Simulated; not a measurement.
**Pb_Ga in GaN (P6_3mc), charge +1**

How does the lattice of GaN (P6_3mc) respond to Pb_Ga at charge +1, and which states lie at the filling edge? The model is a cell of 72 host atoms with 1 Ga taken out and 1 Pb put in.

Method: plane-wave PAW DFT, r2SCAN; relaxation and single points of a defect supercell at fixed charge in a uniform background.

## 1. The structure

The cell holds 72 atoms: 35 Ga, 36 N and 1 Pb. Its edges and angles: a = 9.550 Å, b = 9.550 Å, c = 10.368 Å, α = 90.0°, β = 90.0°, γ = 120.0°. It derives from GaN (space group P6_3mc). Nearest the centre at fractional (0.444, 0.556, 0.500): Pb34 at 0.00 Å, N11 at 1.95 Å, N43 at 1.95 Å, N35 at 1.95 Å, N40 at 1.95 Å, Ga9 at 3.18 Å, Ga13 at 3.18 Å, Ga41 at 3.18 Å. The cell carries charge +1.

Coordinates:

```xyz
72
Lattice="9.5498 0.0000 0.0000 -4.7749 8.2704 0.0000 0.0000 0.0000 10.3677" Properties=species:S:1:pos:R:3 pbc="T T T"
Ga    1.5916    0.9189    2.5873
Ga    0.0000    1.8379    5.1792
N     1.5916    0.9189    4.5405
N     0.0000    1.8379    1.9486
Ga    1.5916    0.9189    7.7711
Ga    0.0000    1.8379   10.3630
N     1.5916    0.9189    9.7243
N     0.0000    1.8379    7.1324
Ga    0.0000    3.6757    2.5873
Ga   -1.5916    4.5947    5.1792
N     0.0000    3.6757    4.5405
N    -1.5916    4.5947    1.9486
Ga    0.0000    3.6757    7.7711
Ga   -1.5916    4.5947   10.3630
N     0.0000    3.6757    9.7243
N    -1.5916    4.5947    7.1324
Ga   -1.5916    6.4325    2.5873
Ga   -3.1833    7.3515    5.1792
N    -1.5916    6.4325    4.5405
N    -3.1833    7.3515    1.9486
Ga   -1.5916    6.4325    7.7711
Ga   -3.1833    7.3515   10.3630
N    -1.5916    6.4325    9.7243
N    -3.1833    7.3515    7.1324
Ga    4.7749    0.9189    2.5873
Ga    3.1833    1.8379    5.1792
N     4.7749    0.9189    4.5405
N     3.1833    1.8379    1.9486
Ga    4.7749    0.9189    7.7711
Ga    3.1833    1.8379   10.3630
N     4.7749    0.9189    9.7243
N     3.1833    1.8379    7.1324
Ga    3.1833    3.6757    2.5873
Pb    1.5916    4.5947    5.1792
N     3.1833    3.6757    4.5405
N     1.5916    4.5947    1.9486
Ga    3.1833    3.6757    7.7711
Ga    1.5916    4.5947   10.3630
N     3.1833    3.6757    9.7243
N     1.5916    4.5947    7.1324
Ga    1.5916    6.4325    2.5873
Ga    0.0000    7.3515    5.1792
N     1.5916    6.4325    4.5405
N     0.0000    7.3515    1.9486
Ga    1.5916    6.4325    7.7711
Ga    0.0000    7.3515   10.3630
N     1.5916    6.4325    9.7243
N     0.0000    7.3515    7.1324
Ga    7.9582    0.9189    2.5873
Ga    6.3665    1.8379    5.1792
N     7.9582    0.9189    4.5405
N     6.3665    1.8379    1.9486
Ga    7.9582    0.9189    7.7711
Ga    6.3665    1.8379   10.3630
N     7.9582    0.9189    9.7243
N     6.3665    1.8379    7.1324
Ga    6.3665    3.6757    2.5873
Ga    4.7749    4.5947    5.1792
N     6.3665    3.6757    4.5405
N     4.7749    4.5947    1.9486
Ga    6.3665    3.6757    7.7711
Ga    4.7749    4.5947   10.3630
N     6.3665    3.6757    9.7243
N     4.7749    4.5947    7.1324
Ga    4.7749    6.4325    2.5873
Ga    3.1833    7.3515    5.1792
N     4.7749    6.4325    4.5405
N     3.1833    7.3515    1.9486
Ga    4.7749    6.4325    7.7711
Ga    3.1833    7.3515   10.3630
N     4.7749    6.4325    9.7243
N     3.1833    7.3515    7.1324
```

The host's dielectric constants go in as inputs: (5.83, 5.83, 6.02) for the electrons alone, (10.10, 10.10, 11.19) with the ions, computed on the host (DFPT, PBEsol, on the r2SCAN cell), and a cell off the functional's own equilibrium shifts the ionic part.

The cell's shortest repeat is 9.5 Å.

## 2. Relaxing the atoms, r2SCAN

Each atom starts 0.05 Å or so off its site in a random direction: a symmetric start keeps its symmetry, and would miss off-centre moves and Jahn–Teller distortions. Forces are taken at one point at (¼, ¼, ¼). The cell holds 1 electron fewer than the neutral one, with a uniform background that keeps it neutral on the whole.

File qp1.relax/input.yaml:

```yaml
crystal:
  lattice:
    - [9.54981763, 0.0, 0.0]
    - [-4.77490882, 8.27038467, 0.0]
    - [0.0, 0.0, 10.36766323]
  atoms:
    - { symbol: Ga, position: [0.22222222, 0.11111111, 0.24955312] }
    - { symbol: Ga, position: [0.11111111, 0.22222222, 0.49955312] }
    - { symbol: "N", position: [0.22222222, 0.11111111, 0.43794688] }
    - { symbol: "N", position: [0.11111111, 0.22222222, 0.18794688] }
    - { symbol: Ga, position: [0.22222222, 0.11111111, 0.74955312] }
    - { symbol: Ga, position: [0.11111111, 0.22222222, 0.99955312] }
    - { symbol: "N", position: [0.22222222, 0.11111111, 0.93794688] }
    - { symbol: "N", position: [0.11111111, 0.22222222, 0.68794688] }
    - { symbol: Ga, position: [0.22222222, 0.44444444, 0.24955312] }
    - { symbol: Ga, position: [0.11111111, 0.55555556, 0.49955312] }
    - { symbol: "N", position: [0.22222222, 0.44444444, 0.43794688] }
    - { symbol: "N", position: [0.11111111, 0.55555556, 0.18794688] }
    - { symbol: Ga, position: [0.22222222, 0.44444444, 0.74955312] }
    - { symbol: Ga, position: [0.11111111, 0.55555556, 0.99955312] }
    - { symbol: "N", position: [0.22222222, 0.44444444, 0.93794688] }
    - { symbol: "N", position: [0.11111111, 0.55555556, 0.68794688] }
    - { symbol: Ga, position: [0.22222222, 0.77777778, 0.24955312] }
    - { symbol: Ga, position: [0.11111111, 0.88888889, 0.49955312] }
    - { symbol: "N", position: [0.22222222, 0.77777778, 0.43794688] }
    - { symbol: "N", position: [0.11111111, 0.88888889, 0.18794688] }
    - { symbol: Ga, position: [0.22222222, 0.77777778, 0.74955312] }
    - { symbol: Ga, position: [0.11111111, 0.88888889, 0.99955312] }
    - { symbol: "N", position: [0.22222222, 0.77777778, 0.93794688] }
    - { symbol: "N", position: [0.11111111, 0.88888889, 0.68794688] }
    - { symbol: Ga, position: [0.55555556, 0.11111111, 0.24955312] }
    - { symbol: Ga, position: [0.44444444, 0.22222222, 0.49955312] }
    - { symbol: "N", position: [0.55555556, 0.11111111, 0.43794688] }
    - { symbol: "N", position: [0.44444444, 0.22222222, 0.18794688] }
    - { symbol: Ga, position: [0.55555556, 0.11111111, 0.74955312] }
    - { symbol: Ga, position: [0.44444444, 0.22222222, 0.99955312] }
    - { symbol: "N", position: [0.55555556, 0.11111111, 0.93794688] }
    - { symbol: "N", position: [0.44444444, 0.22222222, 0.68794688] }
    - { symbol: Ga, position: [0.55555556, 0.44444444, 0.24955312] }
    - { symbol: Pb, position: [0.44444444, 0.55555556, 0.49955312] }
    - { symbol: "N", position: [0.55555556, 0.44444444, 0.43794688] }
    - { symbol: "N", position: [0.44444444, 0.55555556, 0.18794688] }
    - { symbol: Ga, position: [0.55555556, 0.44444444, 0.74955312] }
    - { symbol: Ga, position: [0.44444444, 0.55555556, 0.99955312] }
    - { symbol: "N", position: [0.55555556, 0.44444444, 0.93794688] }
    - { symbol: "N", position: [0.44444444, 0.55555556, 0.68794688] }
    - { symbol: Ga, position: [0.55555556, 0.77777778, 0.24955312] }
    - { symbol: Ga, position: [0.44444444, 0.88888889, 0.49955312] }
    - { symbol: "N", position: [0.55555556, 0.77777778, 0.43794688] }
    - { symbol: "N", position: [0.44444444, 0.88888889, 0.18794688] }
    - { symbol: Ga, position: [0.55555556, 0.77777778, 0.74955312] }
    - { symbol: Ga, position: [0.44444444, 0.88888889, 0.99955312] }
    - { symbol: "N", position: [0.55555556, 0.77777778, 0.93794688] }
    - { symbol: "N", position: [0.44444444, 0.88888889, 0.68794688] }
    - { symbol: Ga, position: [0.88888889, 0.11111111, 0.24955312] }
    - { symbol: Ga, position: [0.77777778, 0.22222222, 0.49955312] }
    - { symbol: "N", position: [0.88888889, 0.11111111, 0.43794688] }
    - { symbol: "N", position: [0.77777778, 0.22222222, 0.18794688] }
    - { symbol: Ga, position: [0.88888889, 0.11111111, 0.74955312] }
    - { symbol: Ga, position: [0.77777778, 0.22222222, 0.99955312] }
    - { symbol: "N", position: [0.88888889, 0.11111111, 0.93794688] }
    - { symbol: "N", position: [0.77777778, 0.22222222, 0.68794688] }
    - { symbol: Ga, position: [0.88888889, 0.44444444, 0.24955312] }
    - { symbol: Ga, position: [0.77777778, 0.55555556, 0.49955312] }
    - { symbol: "N", position: [0.88888889, 0.44444444, 0.43794688] }
    - { symbol: "N", position: [0.77777778, 0.55555556, 0.18794688] }
    - { symbol: Ga, position: [0.88888889, 0.44444444, 0.74955312] }
    - { symbol: Ga, position: [0.77777778, 0.55555556, 0.99955312] }
    - { symbol: "N", position: [0.88888889, 0.44444444, 0.93794688] }
    - { symbol: "N", position: [0.77777778, 0.55555556, 0.68794688] }
    - { symbol: Ga, position: [0.88888889, 0.77777778, 0.24955312] }
    - { symbol: Ga, position: [0.77777778, 0.88888889, 0.49955312] }
    - { symbol: "N", position: [0.88888889, 0.77777778, 0.43794688] }
    - { symbol: "N", position: [0.77777778, 0.88888889, 0.18794688] }
    - { symbol: Ga, position: [0.88888889, 0.77777778, 0.74955312] }
    - { symbol: Ga, position: [0.77777778, 0.88888889, 0.99955312] }
    - { symbol: "N", position: [0.88888889, 0.77777778, 0.93794688] }
    - { symbol: "N", position: [0.77777778, 0.88888889, 0.68794688] }
  host:
    repeats: [3, 3, 2]
    atoms:
      - { symbol: Ga, position: [0.66666667, 0.33333333, 0.49910624] }
      - { symbol: Ga, position: [0.33333333, 0.66666667, 0.99910624] }
      - { symbol: "N", position: [0.66666667, 0.33333333, 0.87589376] }
      - { symbol: "N", position: [0.33333333, 0.66666667, 0.37589376] }
total_charge: 1
basis:
  ecutwfc: 500
  xc_grid: 2
hamiltonian:
  xc: r2scan
  pseudopotentials: { kind: paw, paw: { folder: soft_1 } }
kpoints:
  mp_grid: { grid: [1, 1, 1], shift: [0.25, 0.25, 0.25] }
scf:
  occupations: { method: fixed }
  max_iter: 100
output:
  forces: true
  charged_corrections:
    epsilon: [5.83, 5.83, 6.02]
    static_epsilon: [10.1, 10.1, 11.19]
    defect_position: [0.444444, 0.555556, 0.499553]
relax:
  f_tol: 0.02
  max_steps: 80
  random_displacement: { amplitude: 0.05, seed: 2142 }
checkpoint:
  write: "../qp1.relax.run"
  compress: false
  write_wavefunctions: true
  write_every: 100000
```

Run with:

```bash
dft run input.yaml --threads 4 --pin off --max-ram 15073MiB --backend cpu --events-out ev --progress --plain --runs-dir out
```

Numbers of over 12 decimals in the logs are rounded to 6 here.

The program printed:

```text
[... repeated set-up lines and file paths are left out, and long positions are rounded to six places ...]
Engine: dft, aarch64-unknown-linux-gnu
Pseudopotentials: kind: paw
Pseudopotential: Ga, paw, valence charge 13, recommended cutoff 500 eV (meta_gga), soft_1/Ga.paw
Pseudopotential: N, paw, valence charge 5, recommended cutoff 500 eV (meta_gga), soft_1/N.paw
Pseudopotential: Pb, paw, valence charge 14, recommended cutoff 500 eV (meta_gga), soft_1/Pb.paw
Functional definition: r2SCAN
  parameter k0 = 0.174
  parameter k1 = 0.065
  parameter a1 = 4.9479
  exchange = r2scan_x(k0 = k0, k1 = k1, a1 = a1)
  correlation = r2scan_c
Crystal: 72 atoms, lattice volume = 818.845 Å³
Basis set: ecut = 500 eV, 20899 PW (Γ), exchange–correlation on 144×144×160 points (8 copies of the dense FFT grid, shifted against one another)
Bands: 396, of which v1, the nominal top of the filled ones, is band 324 counted from 1 (323 counted from 0)
Symmetry: 1 space group operations
k-points: 1
Non-local potential: Ga, projectors of the file, l = 0: 2, l = 1: 2, l = 2: 3, l = 3: 1
Non-local potential: N, projectors of the file, l = 0: 2, l = 1: 2, l = 2: 1
Non-local potential: Pb, projectors of the file, l = 0: 2, l = 1: 2, l = 2: 2, l = 3: 1
PAW form: soft (Blöchl's): semilocal exchange-correlation on the pseudo side does not see the compensation charge
PAW frozen core: Ga, regenerated for the run's functional (the file was generated under x = pbe(κ = 0.804, μ = 0.219515), c = pbe(β = 0.066725))
PAW frozen core: N, regenerated for the run's functional (the file was generated under x = pbe(κ = 0.804, μ = 0.219515), c = pbe(β = 0.066725))
PAW frozen core: Pb, regenerated for the run's functional (the file was generated under x = pbe(κ = 0.804, μ = 0.219515), c = pbe(β = 0.066725))
PAW one-centre angular grid: Ga, 590 points (default); XC on 160 Gauss nodes
PAW one-centre angular grid: N, 302 points (default); XC on 160 Gauss nodes
PAW one-centre angular grid: Pb, 590 points (default); XC on 160 Gauss nodes
Initial density: superposition of atomic densities (chi_scale 0.1, normalization cell, long waves kept (reshape's long-wave potential 0.24 eV rms))
Initial wavefunctions: pseudopotential atomic-orbital guess
Functional: x = r2scan, c = r2scan; τ floored in thin density (d = 2e-4 eV/Å³)
SCF iter   1: F=—  HF=-158510.121834 eV  |F-HF|=—  |Δ(HF+E_count)|=         —  Δρ=1.22e-1  dr2=9.98e1  dr2_τ=1.05e1  ethr=3.10e-3  ⟨swp⟩=5.0  Hψ=1132  notcnv=0  defer=68
preconditioner: auto → Resta (q_TF=auto, 2.624 Å⁻¹)  ε∞=4.4  [insulator: Δε(μ)=4.135 eV  Ē_g=18.043 eV  n_scr=236 (ndim 8)  ℏωp=33.0 eV  f_vac=0.000  ε∞_Penn≈4.4]
SCF iter   2: F=—  HF=-158487.853018 eV  |F-HF|=—  |Δ(HF+E_count)|=    2.23e1  Δρ=5.32e-2  dr2=1.44e1  dr2_τ=1.41e0  ethr=3.10e-3  ⟨swp⟩=4.0  Hψ=769  notcnv=0  defer=69
SCF iter   3: F=—  HF=-158488.404199 eV  |F-HF|=—  |Δ(HF+E_count)|=   5.51e-1  Δρ=1.82e-2  dr2=2.27e0  dr2_τ=1.54e-1  ethr=2.22e-3  ⟨swp⟩=3.0  Hψ=475  notcnv=0  defer=69
SCF iter   4: F=—  HF=-158488.200145 eV  |F-HF|=—  |Δ(HF+E_count)|=   2.04e-1  Δρ=4.05e-3  dr2=8.71e-2  dr2_τ=4.78e-3  ethr=3.50e-4  ⟨swp⟩=5.0  Hψ=747  notcnv=0  defer=70
SCF iter   5: F=—  HF=-158488.257601 eV  |F-HF|=—  |Δ(HF+E_count)|=   5.75e-2  Δρ=1.82e-3  dr2=2.50e-2  dr2_τ=2.23e-3  ethr=1.34e-5  ⟨swp⟩=3.0  Hψ=771  notcnv=0  defer=70
SCF iter   6: F=—  HF=-158488.245341 eV  |F-HF|=—  |Δ(HF+E_count)|=   1.23e-2  Δρ=4.02e-4  dr2=1.61e-3  dr2_τ=6.92e-5  ethr=3.86e-6  ⟨swp⟩=2.0  Hψ=656  notcnv=0  defer=70
SCF iter   7: F=—  HF=-158488.246028 eV  |F-HF|=—  |Δ(HF+E_count)|=   6.87e-4  Δρ=1.31e-4  dr2=1.10e-4  dr2_τ=1.08e-5  ethr=2.49e-7  ⟨swp⟩=3.0  Hψ=719  notcnv=0  defer=70
SCF iter   8: F=—  HF=-158488.246095 eV  |F-HF|=—  |Δ(HF+E_count)|=   6.70e-5  Δρ=6.13e-5  dr2=2.96e-5  dr2_τ=3.28e-6  ethr=1.70e-8  ⟨swp⟩=3.0  Hψ=668  notcnv=0  defer=70
SCF iter   9: F=-158488.246094 eV  HF=-158488.246097 eV  |F-HF|=2.87e-6  |Δ(HF+E_count)|=   1.71e-6  Δρ=2.30e-5  dr2=4.40e-6  dr2_τ=5.54e-7  ethr=1.54e-9  ⟨swp⟩=5.0  Hψ=1355  notcnv=0
SCF 1 converged in 9 iterations: F = -158488.246094 eV  dr2 = 4.40e-6
  greatest PAW one-centre occupation: 0.994 electrons in one spin orbital (limit 2), on the Ga atom at site 37 (counted from 0), in its partial waves of l = 2
relax step   1: F+E_penalty+E_count = -158488.24609374 eV  Δ(F+E_penalty+E_count) = +0.000e0 eV  max|allowed force component| = 4.184e0 eV/Å  Δτ_max = 0.0000 Å  (9 SCF iters, dr2 threshold 1.00e-5 eV, accepted)
[... the SCF cycles and remarks between the steps are left out from here to the last step ...]
relax step   2: F+E_penalty+E_count = -158491.17421366 eV  Δ(F+E_penalty+E_count) = -2.928e0 eV  max|allowed force component| = 9.070e-1 eV/Å  Δτ_max = 0.1694 Å  (7 SCF iters, dr2 threshold 1.00e-4 eV, accepted)
relax step   3: F+E_penalty+E_count = -158491.55231672 eV  Δ(F+E_penalty+E_count) = -3.781e-1 eV  max|allowed force component| = 1.511e-1 eV/Å  Δτ_max = 0.0484 Å  (6 SCF iters, dr2 threshold 5.14e-5 eV, accepted)
relax step   4: F+E_penalty+E_count = -158491.55886867 eV  Δ(F+E_penalty+E_count) = -6.552e-3 eV  max|allowed force component| = 2.747e-2 eV/Å  Δτ_max = 0.0101 Å  (6 SCF iters, dr2 threshold 1.43e-6 eV, accepted)
SCF iter   1: F=—  HF=-158491.558438 eV  |F-HF|=—  |Δ(HF+E_count)|=         —  Δρ=2.86e-4  dr2=2.63e-4  dr2_τ=5.21e-4  ethr=4.40e-7  ⟨swp⟩=4.0  Hψ=933  notcnv=0  defer=70
SCF iter   2: F=—  HF=-158491.558686 eV  |F-HF|=—  |Δ(HF+E_count)|=   2.48e-4  Δρ=1.45e-4  dr2=5.87e-5  dr2_τ=1.31e-6  ethr=4.05e-8  ⟨swp⟩=2.0  Hψ=748  notcnv=0  defer=65
SCF iter   3: F=—  HF=-158491.559200 eV  |F-HF|=—  |Δ(HF+E_count)|=   5.14e-4  Δρ=2.73e-5  dr2=6.51e-6  dr2_τ=8.87e-7  ethr=9.06e-9  ⟨swp⟩=2.0  Hψ=650  notcnv=0  defer=65
SCF iter   4: F=—  HF=-158491.559200 eV  |F-HF|=—  |Δ(HF+E_count)|=   6.48e-7  Δρ=1.25e-5  dr2=1.22e-6  dr2_τ=2.01e-7  ethr=1.01e-9  ⟨swp⟩=2.0  Hψ=655  notcnv=0  defer=65
SCF iter   5: F=—  HF=-158491.559200 eV  |F-HF|=—  |Δ(HF+E_count)|=   1.14e-7  Δρ=5.62e-6  dr2=2.87e-7  dr2_τ=5.12e-9  ethr=1.88e-10  ⟨swp⟩=2.0  Hψ=655  notcnv=0  defer=65
SCF iter   6: F=-158491.559200 eV  HF=-158491.559200 eV  |F-HF|=2.45e-8  |Δ(HF+E_count)|=   1.85e-8  Δρ=2.40e-6  dr2=4.73e-8  dr2_τ=1.82e-9  ethr=1.54e-11  ⟨swp⟩=4.0  Hψ=1372  notcnv=0
SCF 5 converged in 6 iterations: F = -158491.559200 eV  dr2 = 4.73e-8
relax step   5: F+E_penalty+E_count = -158491.55920041 eV  Δ(F+E_penalty+E_count) = -3.317e-4 eV  max|allowed force component| = 5.638e-3 eV/Å  Δτ_max = 0.0016 Å  (6 SCF iters, accepted)
NSCF: frozen V_eff on 1 k-points
the band table was solved once a step of the walk had ended and its energy, with any forces and stress, was formed, with the checks that follow a solve (1522 applications of the Hamiltonian). They found nothing against the state; [...]
iter 1 solved again at ethr=7.31e-12 eV; its pass at ethr=3.10e-3 eV (dr2=4.74e-8 eV) is discarded
SCF iter   1: F=—  HF=-158491.559200 eV  |F-HF|=—  |Δ(HF+E_count)|=         —  Δρ=2.40e-6  dr2=4.73e-8  dr2_τ=1.82e-9  ethr=7.31e-12  ⟨swp⟩=1.0  Hψ=1101  notcnv=0
SCF iter   2: F=-158491.559200 eV  HF=-158491.559200 eV  |F-HF|=1.63e-9  |Δ(HF+E_count)|=   6.46e-9  Δρ=1.17e-6  dr2=1.28e-8  dr2_τ=7.58e-10  ethr=7.29e-12  ⟨swp⟩=4.0  Hψ=1049  notcnv=0
SCF 6 converged in 2 iterations: F = -158491.559200 eV  dr2 = 1.28e-8
NSCF: frozen V_eff on 1 k-points
the band table was solved once a step of the walk had ended and its energy, with any forces and stress, was formed, with the checks that follow a solve (1132 applications of the Hamiltonian). They found nothing against the state; [...]
SCF converged after 2 iterations
Free energy (F): -158491.559200 eV
Harris-Foulkes:  -158491.559200 eV  (|F-HF|=1.63e-9)
Internal energy: -158491.559200 eV  (E = F + TS)
E sigma→0 (E₀):  -158491.559200 eV
Fermi energy:    9.380059 eV
--- Per-component energies (eV) ---
  E_band       = -424.351648
  E_kinetic    = 8838.375537
  E_local      = -50443.078145  (includes V_loc(G=0)·N_el)
  E_nonlocal   = -1508.412750
  E_hartree    = 31836.234854
  E_xc         = -4298.054944
  E_vxc        = -5122.137891  (∫ρ·V_xc dr)
  E_paw        = -85512.837874  (= ΣΔE_a)
  E_vpaw       = -16143.077676  (= ΣTr[D̂ρ^β])
  E_aug_tail   = 0.000809  (compensation charges beyond the density's cutoff)
  E_vtau       = 281.508869  (kinetic-family band-sum trace: ∫τ·v_τ [+ j·A + Jᵃ·Aᵃ] dr)
  E_ewald      = -57380.830370
  E_core_change = -22.956318  (= ΣΔE_core)
  E_smearing   = -0.000000  (= −TS)
  E_closure    = 0.000000  (closes the sum)
  E_deformation_potential = 18.327354  (in the stress; not in F)
  Σ components = -158491.559200   (vs F -158491.559200, Δ=0.00e0)
--- Forces (eV/Å), atoms counted from 1 ---
  atom   1  Ga    -0.00053915    -0.00036512    -0.00219717
  atom   2  Ga     0.00200536     0.00169447     0.00013604
  [... 6 atoms left out ...]
  atom   9  Ga     0.00388108     0.00031732     0.00264435
  [... 1 atom left out ...]
  atom  11  N      0.00108783     0.00046721     0.00259299
  [... 1 atom left out ...]
  atom  13  Ga     0.00032783     0.00340007    -0.00264030
  [... 19 atoms left out ...]
  atom  33  Ga    -0.00335524     0.00221697    -0.00240949
  atom  34  Pb    -0.00393682    -0.00279608    -0.00374793
  atom  35  N      0.00175944     0.00017747     0.00481668
  [... 4 atoms left out ...]
  atom  40  N      0.00097879    -0.00321203     0.00309857
  atom  41  Ga    -0.00211273    -0.00319198    -0.00507189
  [... 1 atom left out ...]
  atom  43  N      0.00286109     0.00037714     0.00343197
  [... 1 atom left out ...]
  atom  45  Ga     0.00065123     0.00042230    -0.00032932
  [... 27 atoms left out ...]
  max |Σ_I F_I| component: 7.36e-3 eV/Å
--- Charged-cell corrections in eV (Makov–Payne, q = +1.000 e, ε = [10.100, 10.100, 11.190]) ---
  F (periodic)     = -158491.559200  (uncorrected; the corrections below are reported, never added to it)
  E_corr1          = +0.209877  (monopole, q²α_M/2ε̄L, of the cell on which ε is isotropic)
  F Makov-Payne    = -158491.349323  (F + E_corr1; no measured alignment; for a localised charge, not one spread in a band: unchecked)
  no potential alignment in this run, which stands beside a crystal: run the host's input off dft write-host-input, and read the two finished runs by dft place-levels (neither reads a slab, a wire or a sheet, whose cell leaves a vacuum)
--- Band table (eV) ---
  k-point 0: bands = ["-7.9606", "-7.9552", "-7.9218", "-7.1426", [... 388 left out ...] "18.8031", "18.8608", "18.9117", "19.0973"]
--- Relaxed structure (5 steps of the walk, 5 accepted, 0 SCFs on fresh bases) ---
  F+E_penalty+E_count = -158491.55920041 eV   max|allowed force component| = 5.638e-3 eV/Å
  atoms:
    - { symbol: Ga, position: [0.222274, 0.110116, 0.249122] }
    - { symbol: Ga, position: [0.105920, 0.215796, 0.500537] }
    [... 6 atoms left out ...]
    - { symbol: Ga, position: [0.218020, 0.441587, 0.242736] }
    [... 1 atom left out ...]
    - { symbol: N, position: [0.200949, 0.433011, 0.431699] }
    [... 1 atom left out ...]
    - { symbol: Ga, position: [0.216750, 0.440956, 0.755427] }
    [... 19 atoms left out ...]
    - { symbol: Ga, position: [0.557868, 0.441962, 0.243015] }
    - { symbol: Pb, position: [0.443735, 0.556147, 0.499232] }
    - { symbol: N, position: [0.565013, 0.434821, 0.431880] }
    [... 4 atoms left out ...]
    - { symbol: N, position: [0.444684, 0.555109, 0.705711] }
    - { symbol: Ga, position: [0.558266, 0.781797, 0.242775] }
    [... 1 atom left out ...]
    - { symbol: N, position: [0.566795, 0.798874, 0.431683] }
    [... 1 atom left out ...]
    - { symbol: Ga, position: [0.558834, 0.783055, 0.755403] }
    [... 27 atoms left out ...]
```

Wall time 2.5 min (4 threads of Arm Neoverse V2, shared host); peak memory 2.8 GiB.

[end of part 1 of 2]

[Logs are printed without paths, hosts, clocks, repeated set-up lines and the standing remarks that a program may print on its own settings, such as how far it seeks lower states.]

[Hosts, paths, dates, database ids (printed as entryN), source tags and the programs' standing remarks are cut or masked in the printed files.]

[A defect's name tells the site on which it was built; relaxed atoms can leave that site.]

[For some hosts the program warned that the k-mesh of the response run may be too coarse for force constants and the static dielectric constant; such warnings are not shown here.]
